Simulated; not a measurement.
**V_Si in Si (Fd-3m), charge +1**

Aim: the structure, spin and electronic states of V_Si in Si (Fd-3m) with charge +1. The model is a cell of 54 host atoms with 1 Si taken out.

Main program and level: unnamed code; plane-wave PAW DFT, PBEsol; relaxation and single points of a defect supercell at fixed charge in a uniform background.

### Step 1. The starting structure

The cell holds 53 atoms: 53 Si. Its edges and angles: a = 11.527 Å, b = 11.527 Å, c = 11.527 Å, α = 60.0°, β = 60.0°, γ = 60.0°. It derives from Si (space group Fd-3m). Nearest the centre at fractional (0.500, 0.500, 0.500): Si25 at 2.35 Å, Si21 at 2.35 Å, Si9 at 2.35 Å, Si27 at 2.35 Å, Si39 at 3.84 Å, Si45 at 3.84 Å, Si33 at 3.84 Å, Si31 at 3.84 Å. The cell carries charge +1.

Coordinates:

```xyz
53
Lattice="0.0000 8.1506 8.1506 8.1506 0.0000 8.1506 8.1506 8.1506 0.0000" Properties=species:S:1:pos:R:3 pbc="T T T"
Si    4.0753    4.0753    4.0753
Si    2.7169    2.7169    2.7169
Si    6.7922    6.7922    4.0753
Si    5.4337    5.4337    2.7169
Si    9.5090    9.5090    4.0753
Si    8.1506    8.1506    2.7169
Si    6.7922    4.0753    6.7922
Si    5.4337    2.7169    5.4337
Si    9.5090    6.7922    6.7922
Si    8.1506    5.4337    5.4337
Si   12.2259    9.5090    6.7922
Si   10.8674    8.1506    5.4337
Si    9.5090    4.0753    9.5090
Si    8.1506    2.7169    8.1506
Si   12.2259    6.7922    9.5090
Si   10.8674    5.4337    8.1506
Si   14.9427    9.5090    9.5090
Si   13.5843    8.1506    8.1506
Si    4.0753    6.7922    6.7922
Si    2.7169    5.4337    5.4337
Si    6.7922    9.5090    6.7922
Si    5.4337    8.1506    5.4337
Si    9.5090   12.2259    6.7922
Si    8.1506   10.8674    5.4337
Si    6.7922    6.7922    9.5090
Si    5.4337    5.4337    8.1506
Si    9.5090    9.5090    9.5090
Si   12.2259   12.2259    9.5090
Si   10.8674   10.8674    8.1506
Si    9.5090    6.7922   12.2259
Si    8.1506    5.4337   10.8674
Si   12.2259    9.5090   12.2259
Si   10.8674    8.1506   10.8674
Si   14.9427   12.2259   12.2259
Si   13.5843   10.8674   10.8674
Si    4.0753    9.5090    9.5090
Si    2.7169    8.1506    8.1506
Si    6.7922   12.2259    9.5090
Si    5.4337   10.8674    8.1506
Si    9.5090   14.9427    9.5090
Si    8.1506   13.5843    8.1506
Si    6.7922    9.5090   12.2259
Si    5.4337    8.1506   10.8674
Si    9.5090   12.2259   12.2259
Si    8.1506   10.8674   10.8674
Si   12.2259   14.9427   12.2259
Si   10.8674   13.5843   10.8674
Si    9.5090    9.5090   14.9427
Si    8.1506    8.1506   13.5843
Si   12.2259   12.2259   14.9427
Si   10.8674   10.8674   13.5843
Si   14.9427   14.9427   14.9427
Si   13.5843   13.5843   13.5843
```

The host's dielectric constants go in as inputs: 13.29 for the electrons alone, 13.29 with the ions, computed on the host (DFPT, PBEsol).

The cell's shortest repeat is 11.5 Å.

Spin is on, and the cell's moment is fixed at 1 μB.

### Step 2. Relaxing the atoms, PBEsol

Each atom starts 0.05 Å or so off its site in a random direction: a symmetric start keeps its symmetry, and would miss off-centre moves and Jahn–Teller distortions. Forces are taken at the zone centre alone. The cell holds 1 electron fewer than the neutral one, with a uniform background that keeps it neutral on the whole. The electron count is odd, so at least one spin is unpaired; this run locks the moment at 1 μB.

The input, qp1_M1.relax/input.yaml:

```yaml
crystal:
  lattice:
    - [0.0, 2.71686156, 2.71686156]
    - [2.71686156, 0.0, 2.71686156]
    - [2.71686156, 2.71686156, 0.0]
  atoms:
    - { symbol: Si, position: [0.75, 0.75, 0.75] }
    - { symbol: Si, position: [0.5, 0.5, 0.5] }
  supercell: [3, 3, 3]
  defects: [{ vacancy: 27 }]
total_charge: 1
basis:
  ecutwfc: 420
  xc_grid: 2
hamiltonian:
  xc: pbesol
kpoints:
  mp_grid: { grid: [1, 1, 1] }
magnetization:
  spin_polarized: true
  initial_magnetization: 1
  spin_locking: { lock_magnetization: hard }
scf:
  occupations: { method: fixed }
  max_iter: 60
output:
  forces: true
  charged_corrections: { epsilon: 13.29, static_epsilon: 13.29 }
relax:
  f_tol: 0.02
  max_steps: 80
  random_displacement: { amplitude: 0.05, seed: 6599 }
checkpoint:
  write: "../qp1_M1.relax.run"
  compress: false
  write_wavefunctions: true
  write_every: 100000
```

The run is started by

```
$ dft run input.yaml --threads 4 --pin off --max-ram 6594MiB --backend cpu --events-out ev --progress --plain --runs-dir out
```

Numbers of over 12 decimals in the logs are rounded to 6 here.

The program printed:

```text
[... repeated set-up lines and file paths are left out, and long positions are rounded to six places ...]
Engine: dft, aarch64-unknown-linux-gnu
Pseudopotentials: kind: paw
Pseudopotential: Si, paw, valence charge 4, recommended cutoff 420 eV (normal), Si.paw
Functional definition: PBEsol
  exchange = pbesol_x
  correlation = pbesol_c
Crystal: 53 atoms, lattice volume = 1082.920 Å³
Basis set: ecut = 420 eV, 21187 PW (Γ), exchange–correlation on 160×160×160 points (8 copies of the dense FFT grid, shifted against one another)
Bands: 159, of which v1, the nominal top of the filled ones, is band 106 counted from 1 (105 counted from 0)
Symmetry: 1 space group operations
k-points: 1
Non-local potential: Si, projectors of the file, l = 0: 2, l = 1: 2, l = 2: 2
PAW form: soft (Blöchl's): semilocal exchange-correlation on the pseudo side does not see the compensation charge
PAW frozen core: Si, regenerated for the run's functional, and the local potential with it (the file was generated under x = pbe(κ = 0.804, μ = 0.219515), c = pbe(β = 0.066725))
PAW one-centre angular grid: Si, 110 points (default); XC on 64 Gauss nodes
Initial density: superposition of atomic densities (chi_scale 0.1, normalization cell)
Starting moments: Σ|m| = 1 μB on 53 of 53 sites
Initial wavefunctions: pseudopotential atomic-orbital guess
Functional: x = pbesol(κ = 0.804, μ = 0.123457), c = pbesol(β = 0.046)
SCF iter   1: F=—  HF=-32933.644061 eV  |F-HF|=—  |Δ(HF+E_count)|=         —  Δρ=2.52e-2 (↑2.49e-2 ↓2.52e-2)  dr2=3.01e1  dr2_m=3.44e-3  M=1.000 μB ∫|m|=1.001 μB  β_m=0.30  ethr=3.10e-3  ⟨swp⟩=4.0  Hψ=1110  notcnv=0  defer=96
preconditioner: auto → Resta (q_TF=auto, 2.077 Å⁻¹)  ε∞=5.9  [insulator: Δε(μ)=0.029 eV  Ē_g=7.412 eV  n_scr=168 (ndim 8)  ℏωp=16.4 eV  f_vac=0.000  ε∞_Penn≈5.9]
spin=Collinear: Resta preconditioning applied to the charge; magnetization (m = ρ↑ − ρ↓) channel mixes plain (no charge-response kernel on spin).
SCF iter   2: F=—  HF=-32929.750378 eV  |F-HF|=—  |Δ(HF+E_count)|=    3.89e0  Δρ=1.86e-2 (↑1.84e-2 ↓1.86e-2)  dr2=1.53e1  dr2_m=7.31e-3  M=1.000 μB ∫|m|=1.011 μB  β_m=0.65  ethr=3.10e-3  ⟨swp⟩=2.0  Hψ=351  notcnv=0  defer=95
SCF iter   3: F=—  HF=-32925.641929 eV  |F-HF|=—  |Δ(HF+E_count)|=    4.11e0  Δρ=4.11e-3 (↑4.11e-3 ↓2.22e-3)  dr2=1.12e0  dr2_m=2.20e-2  M=1.000 μB ∫|m|=1.170 μB  β_m=0.67  ethr=3.10e-3  ⟨swp⟩=3.0  Hψ=456  notcnv=0  defer=96
SCF iter   4: F=—  HF=-32925.642083 eV  |F-HF|=—  |Δ(HF+E_count)|=   1.54e-4  Δρ=2.27e-3 (↑2.27e-3 ↓1.19e-3)  dr2=3.96e-1  dr2_m=6.25e-3  M=1.000 μB ∫|m|=1.184 μB  β_m=0.61  ethr=5.33e-4  ⟨swp⟩=2.5  Hψ=344  notcnv=0  defer=102
SCF iter   5: F=—  HF=-32925.626019 eV  |F-HF|=—  |Δ(HF+E_count)|=   1.61e-2  Δρ=1.15e-3 (↑1.15e-3 ↓6.11e-4)  dr2=6.34e-2  dr2_m=2.04e-3  M=1.000 μB ∫|m|=1.197 μB  β_m=0.79  ethr=1.88e-4  ⟨swp⟩=2.0  Hψ=232  notcnv=0  defer=102
SCF iter   6: F=—  HF=-32925.638621 eV  |F-HF|=—  |Δ(HF+E_count)|=   1.26e-2  Δρ=9.23e-4 (↑9.23e-4 ↓3.21e-4)  dr2=5.10e-2  dr2_m=1.71e-3  M=1.000 μB ∫|m|=1.207 μB  β_m=0.72  ethr=3.00e-5  ⟨swp⟩=3.5  Hψ=400  notcnv=0  defer=103
SCF iter   7: F=—  HF=-32925.639833 eV  |F-HF|=—  |Δ(HF+E_count)|=   1.21e-3  Δρ=2.91e-4 (↑2.91e-4 ↓1.13e-4)  dr2=3.43e-3  dr2_m=2.31e-4  M=1.000 μB ∫|m|=1.225 μB  β_m=0.73  ethr=2.42e-5  ⟨swp⟩=2.0  Hψ=263  notcnv=0  defer=103
SCF iter   8: F=—  HF=-32925.640820 eV  |F-HF|=—  |Δ(HF+E_count)|=   9.87e-4  Δρ=9.09e-5 (↑9.09e-5 ↓5.94e-5)  dr2=2.37e-4  dr2_m=4.00e-5  M=1.000 μB ∫|m|=1.234 μB  β_m=0.86  ethr=1.62e-6  ⟨swp⟩=1.5  Hψ=349  notcnv=0  defer=103
SCF iter   9: F=—  HF=-32925.640970 eV  |F-HF|=—  |Δ(HF+E_count)|=   1.50e-4  Δρ=3.80e-5 (↑3.80e-5 ↓2.44e-5)  dr2=3.18e-5  dr2_m=8.28e-6  M=1.000 μB ∫|m|=1.241 μB  β_m=0.90  ethr=1.12e-7  ⟨swp⟩=2.0  Hψ=417  notcnv=0  defer=103
SCF iter  10: F=—  HF=-32925.640998 eV  |F-HF|=—  |Δ(HF+E_count)|=   2.73e-5  Δρ=1.27e-5 (↑1.27e-5 ↓9.43e-6)  dr2=1.47e-6  dr2_m=1.13e-6  M=1.000 μB ∫|m|=1.245 μB  β_m=0.95  ethr=4.74e-9  ⟨swp⟩=4.0  Hψ=907  notcnv=0
SCF iter  11: F=—  HF=-32925.641002 eV  |F-HF|=—  |Δ(HF+E_count)|=   4.88e-6  Δρ=4.59e-6 (↑4.59e-6 ↓2.27e-6)  dr2=8.20e-7  dr2_m=8.36e-8  M=1.000 μB ∫|m|=1.247 μB  β_m=0.95  ethr=6.97e-10  ⟨swp⟩=4.0  Hψ=811  notcnv=0
SCF iter  12: F=—  HF=-32925.641003 eV  |F-HF|=—  |Δ(HF+E_count)|=   2.01e-7  Δρ=3.28e-6 (↑3.28e-6 ↓7.76e-7)  dr2=4.65e-7  dr2_m=2.93e-8  M=1.000 μB ∫|m|=1.247 μB  β_m=0.93  ethr=3.89e-10  ⟨swp⟩=3.0  Hψ=696  notcnv=0
SCF iter  13: F=-32925.641003 eV  HF=-32925.641003 eV  |F-HF|=1.01e-7  |Δ(HF+E_count)|=   1.16e-8  Δρ=2.10e-6 (↑2.10e-6 ↓3.11e-7)  dr2=1.56e-7  dr2_m=1.25e-8  M=1.000 μB ∫|m|=1.247 μB  ethr=2.21e-10  ⟨swp⟩=3.0  Hψ=510  notcnv=0
SCF 1 converged in 13 iterations: F = -32925.641003 eV  dr2 = 1.56e-7
  greatest PAW one-centre occupation: 0.661 electrons in one spin orbital (limit 2), on the Si atom at site 24 (counted from 0), in its partial waves of l = 0
relax step   1: F+E_penalty+E_count = -32925.64100257 eV  Δ(F+E_penalty+E_count) = +0.000e0 eV  max|allowed force component| = 1.248e0 eV/Å  Δτ_max = 0.0000 Å  (13 SCF iters, dr2 threshold 1.00e-5 eV, accepted)
[... the SCF cycles and remarks between the steps are left out from here to the last step ...]
relax step   2: F+E_penalty+E_count = -32926.67336362 eV  Δ(F+E_penalty+E_count) = -1.032e0 eV  max|allowed force component| = 4.220e-1 eV/Å  Δτ_max = 0.1313 Å  (8 SCF iters, dr2 threshold 9.74e-5 eV, accepted)
relax step   3: F+E_penalty+E_count = -32926.83117250 eV  Δ(F+E_penalty+E_count) = -1.578e-1 eV  max|allowed force component| = 1.636e-1 eV/Å  Δτ_max = 0.2000 Å  (8 SCF iters, dr2 threshold 1.11e-5 eV, accepted)
relax step   4: F+E_penalty+E_count = -32926.84228752 eV  Δ(F+E_penalty+E_count) = -1.112e-2 eV  max|allowed force component| = 2.431e-1 eV/Å  Δτ_max = 0.1851 Å  (8 SCF iters, dr2 threshold 3.06e-6 eV, accepted)
relax step   5: F+E_penalty+E_count = -32926.88667576 eV  Δ(F+E_penalty+E_count) = -4.439e-2 eV  max|allowed force component| = 1.041e-1 eV/Å  Δτ_max = 0.0477 Å  (6 SCF iters, dr2 threshold 8.88e-6 eV, accepted)
relax step   6: F+E_penalty+E_count = -32926.89950392 eV  Δ(F+E_penalty+E_count) = -1.283e-2 eV  max|allowed force component| = 1.118e-1 eV/Å  Δτ_max = 0.1733 Å  (7 SCF iters, dr2 threshold 1.99e-6 eV, accepted)
relax step   7: F+E_penalty+E_count = -32926.90444368 eV  Δ(F+E_penalty+E_count) = -4.940e-3 eV  max|allowed force component| = 2.286e-2 eV/Å  Δτ_max = 0.0355 Å  (6 SCF iters, dr2 threshold 2.29e-6 eV, accepted)
SCF iter   1: F=—  HF=-32926.904477 eV  |F-HF|=—  |Δ(HF+E_count)|=         —  Δρ=1.33e-4 (↑1.25e-4 ↓1.33e-4)  dr2=7.72e-4  dr2_m=2.57e-5  M=1.000 μB ∫|m|=1.156 μB  β_m=0.30  ethr=7.04e-6  ⟨swp⟩=5.0  Hψ=638  notcnv=0  defer=102
SCF iter   2: F=—  HF=-32926.904425 eV  |F-HF|=—  |Δ(HF+E_count)|=   5.24e-5  Δρ=9.57e-5 (↑8.94e-5 ↓9.57e-5)  dr2=3.42e-4  dr2_m=1.42e-5  M=1.000 μB ∫|m|=1.156 μB  β_m=0.63  ethr=3.66e-7  ⟨swp⟩=1.5  Hψ=335  notcnv=0  defer=99
SCF iter   3: F=—  HF=-32926.904420 eV  |F-HF|=—  |Δ(HF+E_count)|=   5.12e-6  Δρ=1.43e-5 (↑1.21e-5 ↓1.43e-5)  dr2=5.74e-6  dr2_m=3.97e-7  M=1.000 μB ∫|m|=1.156 μB  β_m=0.79  ethr=1.62e-7  ⟨swp⟩=2.0  Hψ=435  notcnv=0  defer=93
SCF iter   4: F=—  HF=-32926.904831 eV  |F-HF|=—  |Δ(HF+E_count)|=   4.11e-4  Δρ=3.24e-6 (↑3.21e-6 ↓3.24e-6)  dr2=6.17e-7  dr2_m=4.26e-8  M=1.000 μB ∫|m|=1.156 μB  β_m=0.82  ethr=2.72e-9  ⟨swp⟩=3.0  Hψ=437  notcnv=0  defer=93
iter 5 did not close the SCF: its close was put off for a magnetic moment that had not settled (scf_convergence_deferred on its scf_iter line)
SCF iter   5: F=-32926.904831 eV  HF=-32926.904831 eV  |F-HF|=8.71e-9  |Δ(HF+E_count)|=   1.78e-7  Δρ=1.12e-6 (↑1.06e-6 ↓1.12e-6)  dr2=5.34e-8  dr2_m=6.03e-9  M=1.000 μB ∫|m|=1.156 μB  β_m=0.89  ethr=4.74e-11  ⟨swp⟩=5.0  Hψ=951  notcnv=0
iter 6 did not close the SCF: its close was put off for a magnetic moment that had not settled (scf_convergence_deferred on its scf_iter line)
SCF iter   6: F=-32926.904831 eV  HF=-32926.904831 eV  |F-HF|=6.98e-10  |Δ(HF+E_count)|=   3.27e-8  Δρ=3.94e-7 (↑3.94e-7 ↓3.11e-7)  dr2=6.78e-9  dr2_m=5.30e-10  M=1.000 μB ∫|m|=1.156 μB  β_m=0.95  ethr=2.53e-11  ⟨swp⟩=2.0  Hψ=969  notcnv=0
SCF iter   7: F=-32926.904831 eV  HF=-32926.904831 eV  |F-HF|=2.98e-10  |Δ(HF+E_count)|=   3.68e-9  Δρ=8.25e-8 (↑6.94e-8 ↓8.25e-8)  dr2=7.56e-10  dr2_m=6.84e-12  M=1.000 μB ∫|m|=1.156 μB  ethr=3.22e-12  ⟨swp⟩=1.0  Hψ=763  notcnv=0
SCF 8 converged in 7 iterations: F = -32926.904831 eV  dr2 = 7.56e-10
relax step   8: F+E_penalty+E_count = -32926.90483089 eV  Δ(F+E_penalty+E_count) = -3.872e-4 eV  max|allowed force component| = 9.851e-3 eV/Å  Δτ_max = 0.0240 Å  (7 SCF iters, accepted)
NSCF: frozen V_eff on 1 k-points
the band table was solved once a step of the walk had ended and its energy, with any forces and stress, was formed, with the checks that follow a solve (1870 applications of the Hamiltonian). They found nothing against the state; [...]
SCF converged after 7 iterations
Stability checked in part: among states of this total moment the steps that led to this state did not find it unstable. No probe was made; neither looks for a lower state of another moment (fixed_total_moment; see scf.lower_state_search)
Magnetization: 1.0000 μB (106.0000 up, 105.0000 down)
Absolute magnetization: 1.1596 μB (∫|ρ↑−ρ↓|, with the PAW one-centre terms)
Spin contamination: 0.0039 ħ² per cell (⟨S²⟩ above its minimum at these occupations)
Per-site moments (μB) at R_I (Å): [(0.000638101, 0.969109), (0.00221002, 0.967720), (0.00372982, 0.967147), [... 50 left out ...]
Free energy (F): -32926.904831 eV
Harris-Foulkes:  -32926.904831 eV  (|F-HF|=2.98e-10)
Internal energy: -32926.904831 eV  (E = F + TS)
E sigma→0 (E₀):  -32926.904831 eV
Fermi energy:    6.269022 (↑ 6.269022, ↓ 5.802338) eV
--- Per-component energies (eV) ---
  E_band       = 213.074321
  E_kinetic    = 2155.372613
  E_local      = -1698.679914  (includes V_loc(G=0)·N_el)
  E_nonlocal   = 1372.251668
  E_hartree    = 494.151909
  E_xc         = -2886.007376
  E_vxc        = -2467.651478  (∫ρ·V_xc dr)
  E_paw        = -26449.759514  (= ΣΔE_a)
  E_vpaw       = -136.522660  (= ΣTr[D̂ρ^β])
  E_aug_tail   = 0.000301  (compensation charges beyond the density's cutoff)
  E_ewald      = -5915.907233
  E_core_change = 1.672715  (= ΣΔE_core)
  E_smearing   = -0.000000  (= −TS)
  E_closure    = 0.000000  (closes the sum)
  E_deformation_potential = 12.315766  (in the stress; not in F)
  Σ components = -32926.904831   (vs F -32926.904831, Δ=0.00e0)
--- Forces (eV/Å), atoms counted from 1 ---
  atom   1  Si     0.00039329    -0.00281617     0.00071036
  atom   2  Si    -0.00028646     0.00097683    -0.00043178
  [... 6 atoms left out ...]
  atom   9  Si     0.00107664    -0.00687334     0.00037579
  [... 2 atoms left out ...]
  atom  12  Si     0.00185407    -0.00311764    -0.00303070
  [... 8 atoms left out ...]
  atom  21  Si     0.00403200    -0.00390795     0.00565407
  atom  22  Si    -0.00488240    -0.00549395    -0.00659033
  [... 2 atoms left out ...]
  atom  25  Si     0.00281483    -0.00308094    -0.00205630
  atom  26  Si     0.00420523     0.00198847    -0.00216069
  atom  27  Si    -0.00576561    -0.00634437    -0.00617105
  [... 1 atom left out ...]
  atom  29  Si     0.00427197     0.00057506    -0.00097593
  [... 1 atom left out ...]
  atom  31  Si     0.00267554     0.00212939    -0.00383520
  [... 1 atom left out ...]
  atom  33  Si     0.00574072    -0.00696170     0.00376149
  [... 20 atoms left out ...]
  max |Σ_I F_I| component: 2.02e-6 eV/Å
--- Charged-cell corrections in eV (Makov–Payne, q = +1.000 e, ε = 13.290) ---
  F (periodic)     = -32926.904831  (uncorrected; the corrections below are reported, never added to it)
  E_corr1          = +0.152372  (monopole, q²α_M/2εL)
  F Makov-Payne    = -32926.752459  (F + E_corr1; no measured alignment; for a localised charge, not one spread in a band: unchecked)
  no potential alignment in this run, which stands beside a crystal: run the host's input off dft write-host-input, and read the two finished runs by dft place-levels (neither reads a slab, a wire or a sheet, whose cell leaves a vacuum)
--- Band table (eV) ---
  k-point 0 ↑: bands = ["-5.9508", "-4.7263", "-4.6289", "-4.6282", [... 151 left out ...] "9.9343", "10.2958", "10.3322", "10.3327"]
  k-point 0 ↓: bands = ["-5.9308", "-4.6760", "-4.6097", "-4.6090", [... 151 left out ...] "9.9525", "10.3244", "10.3731", "10.3737"]
--- Relaxed structure (8 steps of the walk, 8 accepted, 0 SCFs on fresh bases) ---
  F+E_penalty+E_count = -32926.90483089 eV   max|allowed force component| = 9.851e-3 eV/Å
  atoms:
    - { symbol: Si, position: [0.249099, 0.249480, 0.251664] }
    - { symbol: Si, position: [0.166163, 0.166502, 0.167942] }
    [... 6 atoms left out ...]
    - { symbol: Si, position: [0.232526, 0.588548, 0.590058] }
    [... 2 atoms left out ...]
    - { symbol: Si, position: [0.169194, 0.498121, 0.834273] }
    [... 8 atoms left out ...]
    - { symbol: Si, position: [0.588506, 0.232131, 0.590235] }
    - { symbol: Si, position: [0.498026, 0.168148, 0.498897] }
    [... 2 atoms left out ...]
    - { symbol: Si, position: [0.609823, 0.610090, 0.169721] }
    - { symbol: Si, position: [0.496195, 0.496532, 0.165731] }
    - { symbol: Si, position: [0.588609, 0.588958, 0.590292] }
    [... 1 atom left out ...]
    - { symbol: Si, position: [0.497834, 0.498167, 0.834358] }
    [... 1 atom left out ...]
    - { symbol: Si, position: [0.496215, 0.841289, 0.165695] }
    [... 1 atom left out ...]
    - { symbol: Si, position: [0.498034, 0.834732, 0.498892] }
    [... 20 atoms left out ...]
```

It took 65 s on 4 threads of Arm Neoverse V2, shared host; peak memory 1.4 GiB; 4.3 min of CPU time.

The steps of the relaxation:

| step | energy less that of the first step (eV) | largest force component (eV/Å) |
| --- | --- | --- |
| 1 | 0.0000 | 1.2484 |
| 2 | -1.0324 | 0.4220 |
| 3 | -1.1902 | 0.1636 |
| 4 | -1.2013 | 0.2431 |
| 5 | -1.2457 | 0.1041 |
| 6 | -1.2585 | 0.1118 |
| 7 | -1.2634 | 0.0229 |
| 8 | -1.2638 | 0.0099 |

The atoms that moved most (Å, from the sites as typed, ahead of the random displacement, the mean shift of all atoms taken out):

| atom | dx | dy | dz | length |
| --- | --- | --- | --- | --- |
| Si25 | -0.433 | -0.433 | 0.433 | 0.750 |
| Si27 | 0.106 | 0.105 | 0.088 | 0.173 |
| Si21 | -0.086 | 0.104 | -0.104 | 0.171 |
| Si9 | 0.100 | -0.082 | -0.101 | 0.164 |
| Si43 | -0.034 | 0.059 | 0.034 | 0.076 |
| Si26 | -0.033 | -0.033 | -0.060 | 0.076 |
| Si31 | 0.060 | -0.033 | 0.033 | 0.076 |
| Si12 | -0.005 | 0.034 | 0.004 | 0.034 |

The largest force component ends at 0.0099 eV/Å, within the tolerance of 0.02 eV/Å. The energy fell by 1.26 eV, counted from the randomly displaced start.

Neighbours of the ideal centre at the end:

| atom | distance (Å) |
| --- | --- |
| Si9 | 2.517 |
| Si27 | 2.521 |
| Si21 | 2.521 |
| Si25 | 3.108 |
| Si29 | 3.831 |
| Si24 | 3.832 |
| Si12 | 3.833 |
| Si45 | 3.839 |
| Si39 | 3.840 |
| Si33 | 3.841 |
| Si16 | 3.843 |
| Si22 | 3.843 |
| Si10 | 3.845 |
| Si43 | 3.893 |
| Si31 | 3.894 |
| Si26 | 3.895 |

(Part 1 of 2 ends here.)

[Logs are printed without paths, hosts, clocks, repeated set-up lines and the standing remarks that a program may print on its own settings, such as how far it seeks lower states.]

[Hosts, paths, dates, database ids (printed as entryN), source tags and the programs' standing remarks are cut or masked in the printed files.]

[A defect's name tells the site on which it was built; relaxed atoms can leave that site.]

[For some hosts the program warned that the k-mesh of the response run may be too coarse for force constants and the static dielectric constant; such warnings are not shown here.]
